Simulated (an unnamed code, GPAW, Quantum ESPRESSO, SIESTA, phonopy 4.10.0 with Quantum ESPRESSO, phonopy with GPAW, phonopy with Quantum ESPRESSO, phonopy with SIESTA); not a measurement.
# CsI (Pm-3m): modes at Γ in several programs

Is this structure of CsI (Pm-3m) stable at the zone centre, and do the programs agree?

Main program and level: Quantum ESPRESSO 7.5; DFT LDA, plane waves, GBRV ultrasoft pseudopotentials (first level).

## (1) Set-up

Symmetry: Pm-3m, No. 221, cubic system. The conventional cell has a = 4.567 Å, b = 4.567 Å, c = 4.567 Å, α = 90.00°, β = 90.00°, γ = 90.00°. Nearest to Cs lie 8 I at 3.95 Å. Nearest to I lie 8 Cs at 3.95 Å. Farther neighbours and most contacts between anions are not listed.

## (2) A probe with smearing

A cheap run with smearing and empty bands tells whether the crystal has a gap, which sets the smearing width and the k meshes later on.

This step: DFT LDA, scalar-relativistic, plane waves, PAW; PAW set soft_1 (unnamed code).

Contents of input.yaml:

```yaml
crystal:
  lattice:
    - [4.5667, 0.0, 0.0]
    - [0.0, 4.5667, 0.0]
    - [0.0, 0.0, 4.5667]
  atoms:
    - { symbol: Cs, position: [0.0, 0.0, 0.0] }
    - { symbol: I, position: [0.5, 0.5, 0.5] }
kpoints:
  mp_grid: { grid: [4, 4, 4] }
hamiltonian:
  xc: lda
  pseudopotentials: { kind: paw, paw: { folder: soft_1 }, xc_functional: pbe }
scf:
  occupations: { method: gaussian, width: 0.1 }
output:
  forces: true
  stress: true
  eigenvalues: true
```

Started as:

```sh
$ dft run input.yaml --threads 4 --pin off --max-ram 9216MiB --backend cpu --events-out ev --progress --plain --runs-dir out
```

Numbers of over 12 decimals in the logs are rounded to 6 here.

The log of the run:

```text
Engine: dft, aarch64-unknown-linux-gnu
Pseudopotentials: kind: paw
Pseudopotential: Cs, paw, valence charge 9, recommended cutoff 420 eV (normal), soft_1/Cs.paw
Pseudopotential: I, paw, valence charge 17, recommended cutoff 420 eV (normal), soft_1/I.paw
Functional definition: SPW92
  exchange = slater_x
  correlation = pw_c
Crystal: 2 atoms, lattice volume = 95.237 Å³
Basis set: ecut = 420 eV, 1863 PW (Γ)
Bands: 17, of which v1, the nominal top of the filled ones, is band 13 counted from 1 (12 counted from 0)
Symmetry: 48 space group operations
Space group: Pm-3m (ITA 221), of the structure as read, at distance tolerance 4.6e-5 Å
k-points: 10 of 64
Non-local potential: Cs, projectors of the file, l = 0: 3, l = 1: 2, l = 2: 2, l = 3: 2
Non-local potential: I, projectors of the file, l = 0: 2, l = 1: 2, l = 2: 2, l = 3: 1
[...]
E_ewald      = -2041.990108
  E_core_change = 1.051750  (= ΣΔE_core)
  E_smearing   = -0.000000  (= −TS)
  E_closure    = -0.000000  (closes the sum)
  Σ components = -12864.043311   (vs F -12864.043311, Δ=0.00e0)
--- Forces (eV/Å), atoms counted from 1 ---
  atom   1  Cs    -0.00000000     0.00000000     0.00000000
  atom   2  I      0.00000000     0.00000000     0.00000000
  max |Σ_I F_I| component: 4.01e-30 eV/Å
--- Stress (GPa, compression-positive) ---
       -1.389409       0.000000       0.000000
        0.000000      -1.389409       0.000000
        0.000000       0.000000      -1.389409
  P = ⅓ Tr σ = -1.3894 GPa (-13.894 kbar)
--- Band table (eV; the first three rows and the last of 10) ---
  k-point 0: bands = [... 9 lower, -3.2715, 3.6675, 3.6675, 3.6675, 7.2825, 7.7431, 7.7431, 11.4718]
  k-point 1: bands = [... 9 lower, -3.2382, 2.7723, 3.5899, 3.5899, 8.1047, 8.4554, 8.9963, 11.3218]
  k-point 2: bands = [... 9 lower, -3.2041, 2.1357, 3.5087, 3.5087, 8.7494, 9.9930, 10.2600, 10.3366]
  k-point 9: bands = [... 9 lower, -3.5381, 2.4151, 2.4151, 2.4151, 10.7263, 10.7264, 10.7264, 11.5033]
[key lines of the parts left out:]
SCF converged after 7 iterations
Free energy (F): -12864.043311 eV
Fermi energy:    5.520391 eV
```

The job ended after 0.53 s (4 threads of Arm Neoverse V1, shared host; peak memory 0.32 GiB; 1.5 s of CPU time).

Numbers from this step:

```
pressure          : -1.389 GPa
gap on the k-mesh : 3.527 eV
volume per atom   : 47.62 Å³
```

A gap of 3.5 eV opens on this mesh, so the crystal is taken as an insulator; the start stands at -1.4 GPa.

## (3) Relaxing the cell, Quantum ESPRESSO LDA

A level has its own equilibrium cell, which is sought here; levels that aren't relaxed below take the first one's cell. Plane waves with GBRV ultrasoft potentials: the basis doesn't move with the atoms and converges with the cutoff.

This step: DFT LDA, plane waves, GBRV ultrasoft pseudopotentials (Quantum ESPRESSO 7.5).

Contents of relax.py:

```python
import os
import numpy as np
from ase.io import read, write
from ase.calculators.espresso import Espresso, EspressoProfile
from ase.constraints import FixSymmetry
from ase.optimize import BFGS
from ase.filters import FrechetCellFilter

def calculator(label):
    return Espresso(profile=EspressoProfile(command='mpirun -n 4 pw.x -nk 4', pseudo_dir=os.path.abspath('pseudo')), directory=label,
                    pseudopotentials={'Cs': 'Cs.upf', 'I': 'I.upf'}, kpts=(6, 6, 6),
                    input_data=dict(ecutwfc=54.0, ecutrho=324.0, occupations='smearing', smearing='gaussian', degauss=0.002, conv_thr=1e-10,
                                    mixing_beta=0.7, electron_maxstep=200, tprnfor=True, tstress=True))

atoms = read('POSCAR')
atoms.set_constraint(FixSymmetry(atoms, symprec=1e-3))
atoms.calc = calculator('relax')
opt = BFGS(FrechetCellFilter(atoms), trajectory='relax.traj')
if not opt.run(fmax=0.002, steps=80):
    raise RuntimeError('relaxation not converged')
print('cell', atoms.cell.cellpar().round(4), 'volume per atom', round(atoms.get_volume() / len(atoms), 4))
```

Contents of POSCAR:

```
Cs I 
 1.0000000000000000
     4.5667000000000000    0.0000000000000000    0.0000000000000000
     0.0000000000000000    4.5667000000000000    0.0000000000000000
     0.0000000000000000    0.0000000000000000    4.5667000000000000
 Cs  I  
   1   1
Direct
  0.0000000000000000  0.0000000000000000  0.0000000000000000
  0.5000000000000000  0.5000000000000000  0.5000000000000000
```

Started as:

```sh
$ python relax.py
```

The log of the run:

```text
[clock times left out]
Step          Energy          fmax
BFGS:    0    -1740.894184        0.432493
BFGS:    1    -1740.901889        0.403508
BFGS:    2    -1740.943343        0.111902
BFGS:    3    -1740.946071        0.019187
BFGS:    4    -1740.946151        0.000702
cell [ 4.3959  4.3959  4.3959 90.     90.     90.    ] volume per atom 42.4721
```

Relaxation path:

```csv
step,energy less that of the first step (eV),volume (Å³)
1,0.0000,95.24
2,-0.0077,94.36
3,-0.0492,82.94
4,-0.0519,85.29
5,-0.0520,84.94
```

```csv
"conventional cell, symmetrised",before,after,change
a (Å),4.567,4.396,-3.7 %
b (Å),4.567,4.396,-3.7 %
c (Å),4.567,4.396,-3.7 %
volume (Å³/atom),47.62,42.47,-10.8 %
```

The relaxed structure:

```
CELL_PARAMETERS angstrom
4.39587 0.00000 0.00000
0.00000 4.39587 0.00000
0.00000 0.00000 4.39587
ATOMIC_POSITIONS crystal
Cs 0.00000 0.00000 0.00000
I 0.50000 0.50000 0.50000
```

Numbers from this step:

- volume per atom: 42.47 Å³

The cutoff is raised for this step, since the stress converges more slowly than the forces and a low one would shrink the cell.

## (4) Displaced cells, Quantum ESPRESSO LDA (own cell)

At the zone centre all cells move alike, so single atoms of the unit cell are moved, by 0.02 Å along the few directions that symmetry leaves unlike.

Contents of forces.py:

```python
import os
import numpy as np
from ase.io import read, write
from ase.calculators.espresso import Espresso, EspressoProfile
from glob import glob

def calculator(label):
    return Espresso(profile=EspressoProfile(command='mpirun -n 4 pw.x -nk 4', pseudo_dir=os.path.abspath('pseudo')), directory=label,
                    pseudopotentials={'Cs': 'Cs.upf', 'I': 'I.upf'}, kpts=(6, 6, 6),
                    input_data=dict(ecutwfc=40.0, ecutrho=240.0, occupations='smearing', smearing='gaussian', degauss=0.002, conv_thr=1e-10,
                                    mixing_beta=0.7, electron_maxstep=200, tprnfor=True, tstress=False))

forces = []
for name in sorted(glob('POSCAR-*')):
    atoms = read(name, format='vasp')
    atoms.calc = calculator(name.replace('POSCAR', 'disp'))
    forces.append(atoms.get_forces())
    print(name, 'energy', round(atoms.get_potential_energy(), 6), 'eV  largest force', round(float(abs(forces[-1]).max()), 5), 'eV/A', flush=True)
np.save('forces.npy', np.array(forces))
```

Contents of POSCAR:

```
Cs I 
 1.0000000000000000
     4.3958684999999988    0.0000000000000000    0.0000000000000000
     0.0000000000000000    4.3958684999999988    0.0000000000000000
     0.0000000000000000    0.0000000000000000    4.3958684999999988
 Cs  I  
   1   1
Direct
  0.0000000000000000  0.0000000000000000  0.0000000000000000
  0.5000000000000000  0.5000000000000000  0.5000000000000000
```

Contents of displace.py:

```python
import phonopy
from phonopy.interface.calculator import read_crystal_structure, write_supercells_with_displacements

cell, info = read_crystal_structure('POSCAR', interface_mode='vasp')
ph = phonopy.Phonopy(cell, supercell_matrix=[1, 1, 1], primitive_matrix='P')
ph.generate_displacements(distance=0.02)
write_supercells_with_displacements('vasp', ph.supercell, ph.supercells_with_displacements)
ph.save('phonopy_disp.yaml')
print(len(ph.supercells_with_displacements), 'displaced supercells of', len(ph.supercell), 'atoms')
```

Started as:

```sh
$ python displace.py
$ python forces.py
```

The log of the run:

```text
POSCAR-001 energy -1740.944917 eV  largest force 0.02265 eV/A
POSCAR-002 energy -1740.945014 eV  largest force 0.02265 eV/A
```

The largest force component is 0.023 eV/Å. The forces are taken at 40 Ry, well under the cutoff of the relaxation, so they carry a larger basis error.

## (5) From forces to phonons, Quantum ESPRESSO LDA (own cell)

Forces over shifts give the constants, symmetry fills in the rest, and the drift of the forces is removed so that the acoustic modes vanish at Γ.

Contents of phonons.py:

```python
import numpy as np
import phonopy

ph = phonopy.load('phonopy_disp.yaml', produce_fc=False, is_nac=False)
f = np.load('forces.npy')
ph.forces = f - f.mean(axis=1, keepdims=True)
ph.produce_force_constants()
ph.symmetrize_force_constants()
ph.run_qpoints([[0, 0, 0]])
print('THz', np.round(ph.qpoints.frequencies[0], 3))
ph.set_irreps([0, 0, 0], degeneracy_tolerance=0.05)
ph.show_irreps()
```

Started as:

```sh
$ python phonons.py
```

The log of the run:

```text
THz [-0.    -0.     0.     2.065  2.065  2.065]

-------------------------------
  Irreducible representations
-------------------------------
q-point: [0. 0. 0.]
Point group: m-3m
Point group at q-point: m-3m

Original rotation matrices:

     1         2         3         4         5         6
 --------  --------  --------  --------  --------  --------
  1  0  0  -1  0  0   0 -1  0   0  1  0  -1  0  0   1  0  0
  0  1  0   0 -1  0   1  0  0  -1  0  0   0 -1  0   0  1  0
  0  0  1   0  0 -1   0  0  1   0  0 -1   0  0  1   0  0 -1

     7         8         9        10        11        12
 --------  --------  --------  --------  --------  --------
  0  1  0   0 -1  0   1  0  0  -1  0  0   0 -1  0   0  1  0
 -1  0  0   1  0  0   0 -1  0   0  1  0  -1  0  0   1  0  0
  0  0  1   0  0 -1   0  0 -1   0  0  1   0  0 -1   0  0  1

    13        14        15        16        17        18
 --------  --------  --------  --------  --------  --------
 -1  0  0   1  0  0   0  1  0   0 -1  0   0  0  1   0  0 -1
  0  1  0   0 -1  0   1  0  0  -1  0  0   1  0  0  -1  0  0
  0  0 -1   0  0  1   0  0 -1   0  0  1   0  1  0   0 -1  0

    19        20        21        22        23        24
 --------  --------  --------  --------  --------  --------
  0  0  1   0  0 -1   0  0  1   0  0 -1   0  0  1   0  0 -1
  0 -1  0   0  1  0  -1  0  0   1  0  0   0  1  0   0 -1  0
  1  0  0  -1  0  0   0 -1  0   0  1  0  -1  0  0   1  0  0

    25        26        27        28        29        30
 --------  --------  --------  --------  --------  --------
  0  0 -1   0  0  1   0  0 -1   0  0  1   0  0 -1   0  0  1
  1  0  0  -1  0  0   0 -1  0   0  1  0  -1  0  0   1  0  0
  0 -1  0   0  1  0  -1  0  0   1  0  0   0  1  0   0 -1  0

    31        32        33        34        35        36
 --------  --------  --------  --------  --------  --------
  0  0 -1   0  0  1   0  1  0   0 -1  0   1  0  0  -1  0  0
[...]
37        38        39        40        41        42
 --------  --------  --------  --------  --------  --------
[...]
43        44        45        46        47        48
 --------  --------  --------  --------  --------  --------
[...]
Transformation matrix:

 1.000  0.000  0.000
 0.000  1.000  0.000
 0.000  0.000  1.000

Rotation matrices after transformation matrix:

     E         i        C4        S4       C4^2       sgh
 --------  --------  --------  --------  --------  --------
[...]
C4        S4       C4^2       sgh       C2        sgd
 --------  --------  --------  --------  --------  --------
[...]
C4^2       sgh       C2        sgd       C3        S6
 --------  --------  --------  --------  --------  --------
[...]
C2        sgd       C3        S6        C4        S4
 --------  --------  --------  --------  --------  --------
[...]
C3        S6        C2        sgd       C3        S6
 --------  --------  --------  --------  --------  --------
[...]
C4        S4        C3        S6        C4        S4
 --------  --------  --------  --------  --------  --------
[...]
0  1  0   0 -1  0   0  0  1   0  0 -1   0  0  1   0  0 -1
  1  0  0  -1  0  0   1  0  0  -1  0  0   0 -1  0   0  1  0

    C3        S6        C2        sgd       C3        S6
 --------  --------  --------  --------  --------  --------
  0 -1  0   0  1  0  -1  0  0   1  0  0   0 -1  0   0  1  0
  0  0  1   0  0 -1   0  0  1   0  0 -1   0  0 -1   0  0  1
 -1  0  0   1  0  0   0  1  0   0 -1  0   1  0  0  -1  0  0

    C2        sgd       C3        S6        C4        S4
 --------  --------  --------  --------  --------  --------
 -1  0  0   1  0  0   0  1  0   0 -1  0   1  0  0  -1  0  0
  0  0 -1   0  0  1   0  0 -1   0  0  1   0  0 -1   0  0  1
  0 -1  0   0  1  0  -1  0  0   1  0  0   0  1  0   0 -1  0

Character table:

  1 (  -0.000): T1u
    ( 3,   0.0) ( 3, 180.0) ( 1,   0.0) ( 1, 180.0) ( 1, 180.0) ( 1,   0.0)
    ( 1,   0.0) ( 1, 180.0) ( 1, 180.0) ( 1,   0.0) ( 1, 180.0) ( 1,   0.0)
    ( 1, 180.0) ( 1,   0.0) ( 1, 180.0) ( 1,   0.0) ( 0,   0.0) ( 0,   0.0)
    ( 1, 180.0) ( 1,   0.0) ( 0,   0.0) ( 0,   0.0) ( 1,   0.0) ( 1, 180.0)
    ( 0,   0.0) ( 0,   0.0) ( 1, 180.0) ( 1,   0.0) ( 0,   0.0) ( 0,   0.0)
    ( 1,   0.0) ( 1, 180.0) ( 0,   0.0) ( 0,   0.0) ( 1,   0.0) ( 1, 180.0)
    ( 0,   0.0) ( 0,   0.0) ( 1, 180.0) ( 1,   0.0) ( 0,   0.0) ( 0,   0.0)
    ( 1, 180.0) ( 1,   0.0) ( 0,   0.0) ( 0,   0.0) ( 1,   0.0) ( 1, 180.0)

  4 (   2.065): T1u
    ( 3,   0.0) ( 3, 180.0) ( 1,   0.0) ( 1, 180.0) ( 1, 180.0) ( 1,   0.0)
    ( 1,   0.0) ( 1, 180.0) ( 1, 180.0) ( 1,   0.0) ( 1, 180.0) ( 1,   0.0)
    ( 1, 180.0) ( 1,   0.0) ( 1, 180.0) ( 1,   0.0) ( 0,   0.0) ( 0,   0.0)
    ( 1, 180.0) ( 1,   0.0) ( 0,   0.0) ( 0,   0.0) ( 1,   0.0) ( 1, 180.0)
    ( 0,   0.0) ( 0,   0.0) ( 1, 180.0) ( 1,   0.0) ( 0,   0.0) ( 0,   0.0)
    ( 1,   0.0) ( 1, 180.0) ( 0,   0.0) ( 0,   0.0) ( 1,   0.0) ( 1, 180.0)
    ( 0,   0.0) ( 0,   0.0) ( 1, 180.0) ( 1,   0.0) ( 0,   0.0) ( 0,   0.0)
    ( 1, 180.0) ( 1,   0.0) ( 0,   0.0) ( 0,   0.0) ( 1,   0.0) ( 1, 180.0)
```

Worked out from the results:

- highest optical zone-centre mode (no LO-TO term): 68.87 cm⁻¹
- lowest optical zone-centre mode: 68.87 cm⁻¹

No LO-TO term; unit eigenvectors of the mass-weighted matrix. Modes at Γ, with each element's share of the kinetic energy:

```csv
mode,frequency (cm⁻¹),symmetry,Cs %,I %
1,0.0,T1u,51,49
2,0.0,T1u,51,49
3,0.0,T1u,51,49
4,68.9,T1u,49,51
5,68.9,T1u,49,51
6,68.9,T1u,49,51
```

Displacements in mode 5 (68.9 cm⁻¹), the largest set to 1:
```
Cs1  0.00  0.00 -0.95
I2   0.00  0.00  1.00
```

The lowest optical mode at Γ lies at 69 cm⁻¹.

## (6) Relaxing the cell, GPAW LDA

A level has its own equilibrium cell, which is sought here; levels that aren't relaxed below take the first one's cell. Plane waves don't move with the atoms and converge with the cutoff; the PAW setups add fixed atomic parts.

This step: DFT LDA, scalar-relativistic, plane waves, GPAW PAW setups (GPAW 26.7.0).

Contents of relax.py:

```python
import os
import numpy as np
from ase.io import read, write
from gpaw import GPAW, PW, FermiDirac
from ase.constraints import FixSymmetry
from ase.optimize import BFGS
from ase.filters import FrechetCellFilter

def calculator(label):
    return GPAW(mode=PW(650), xc='LDA', kpts={'size': (6, 6, 6), 'gamma': True}, occupations=FermiDirac(0.01),
                convergence={'forces': 1e-4, 'density': 1e-7}, maxiter=200, txt=label + '.txt')

atoms = read('POSCAR')
atoms.set_constraint(FixSymmetry(atoms, symprec=1e-3))
atoms.calc = calculator('relax')
opt = BFGS(FrechetCellFilter(atoms), trajectory='relax.traj')
if not opt.run(fmax=0.002, steps=80):
    raise RuntimeError('relaxation not converged')
print('cell', atoms.cell.cellpar().round(4), 'volume per atom', round(atoms.get_volume() / len(atoms), 4))
```

POSCAR is that of step 4.

Started as:

```sh
$ mpirun -n 4 gpaw python relax.py
```

The log of the run:

```text
[clock times left out]
Step          Energy          fmax
BFGS:    0       -6.165679        0.034810
BFGS:    1       -6.165728        0.031347
BFGS:    2       -6.165970        0.000347
cell [ 4.4069  4.4069  4.4069 90.     90.     90.    ] volume per atom 42.7918
cell [ 4.4069  4.4069  4.4069 90.     90.     90.    ] volume per atom 42.7918
cell [ 4.4069  4.4069  4.4069 90.     90.     90.    ] volume per atom 42.7918
cell [ 4.4069  4.4069  4.4069 90.     90.     90.    ] volume per atom 42.7918
```

Step by step:

```csv
step,energy less that of the first step (eV),volume (Å³)
1,0.0000,84.94
2,0.0000,85.01
3,-0.0003,85.58
```

```csv
"conventional cell, symmetrised",before,after,change
a (Å),4.396,4.407,+0.3 %
b (Å),4.396,4.407,+0.3 %
c (Å),4.396,4.407,+0.3 %
volume (Å³/atom),42.47,42.79,+0.8 %
```

The relaxed structure:

```
CELL_PARAMETERS angstrom
4.40687 0.00000 0.00000
0.00000 4.40687 0.00000
0.00000 0.00000 4.40687
ATOMIC_POSITIONS crystal
Cs 0.00000 0.00000 0.00000
I 0.50000 0.50000 0.50000
```

Numbers from this step:

- volume per atom: 42.79 Å³

Its volume is 0.8 % above that of the first level. The cutoff is raised for this step, since the stress converges more slowly than the forces and a low one would shrink the cell.

## (7) Displaced cells, GPAW LDA (own cell)

Contents of forces.py:

```python
import os
import numpy as np
from ase.io import read, write
from gpaw import GPAW, PW, FermiDirac
from glob import glob
from ase.parallel import parprint, world

def calculator(label):
    return GPAW(mode=PW(600), xc='LDA', kpts={'size': (6, 6, 6), 'gamma': True}, occupations=FermiDirac(0.01),
                convergence={'forces': 1e-4, 'density': 1e-7}, maxiter=200, txt=label + '.txt')

forces = []
for name in sorted(glob('POSCAR-*')):
    atoms = read(name, format='vasp')
    atoms.calc = calculator(name.replace('POSCAR', 'disp'))
    forces.append(atoms.get_forces())
    parprint(name, 'energy', round(atoms.get_potential_energy(), 6), 'eV  largest force', round(float(abs(forces[-1]).max()), 5), 'eV/A', flush=True)
if world.rank == 0:
    np.save('forces.npy', np.array(forces))
```

Contents of POSCAR:

```
Cs I 
 1.0000000000000000
     4.4068688000000016    0.0000000000000000    0.0000000000000000
     0.0000000000000000    4.4068688000000016    0.0000000000000000
     0.0000000000000000    0.0000000000000000    4.4068688000000016
 Cs  I  
   1   1
Direct
  0.0000000000000000  0.0000000000000000  0.0000000000000000
  0.5000000000000000  0.5000000000000000  0.5000000000000000
```

displace.py is that of step 4.

Started as:

```sh
$ python displace.py
$ mpirun -n 4 gpaw python forces.py
```

The log of the run:

```text
POSCAR-001 energy -6.165339 eV  largest force 0.0223 eV/A
POSCAR-002 energy -6.165339 eV  largest force 0.0223 eV/A
```

Numbers from this step:

```yaml
net_force_left_over_by_displaced_cell: 0, 0 eV/Å
```

The largest force component is 0.022 eV/Å.

(Part 1 of 2 ends here.)

[Host names and launcher messages were left out of these logs when they were recorded.]

[Logs are printed without paths, hosts, clocks, repeated set-up lines and the standing remarks that a program may print on its own settings, such as how far it seeks lower states.]

[Hosts, paths, dates, database ids (printed as entryN), source tags and the programs' standing remarks are cut or masked in the printed files.]
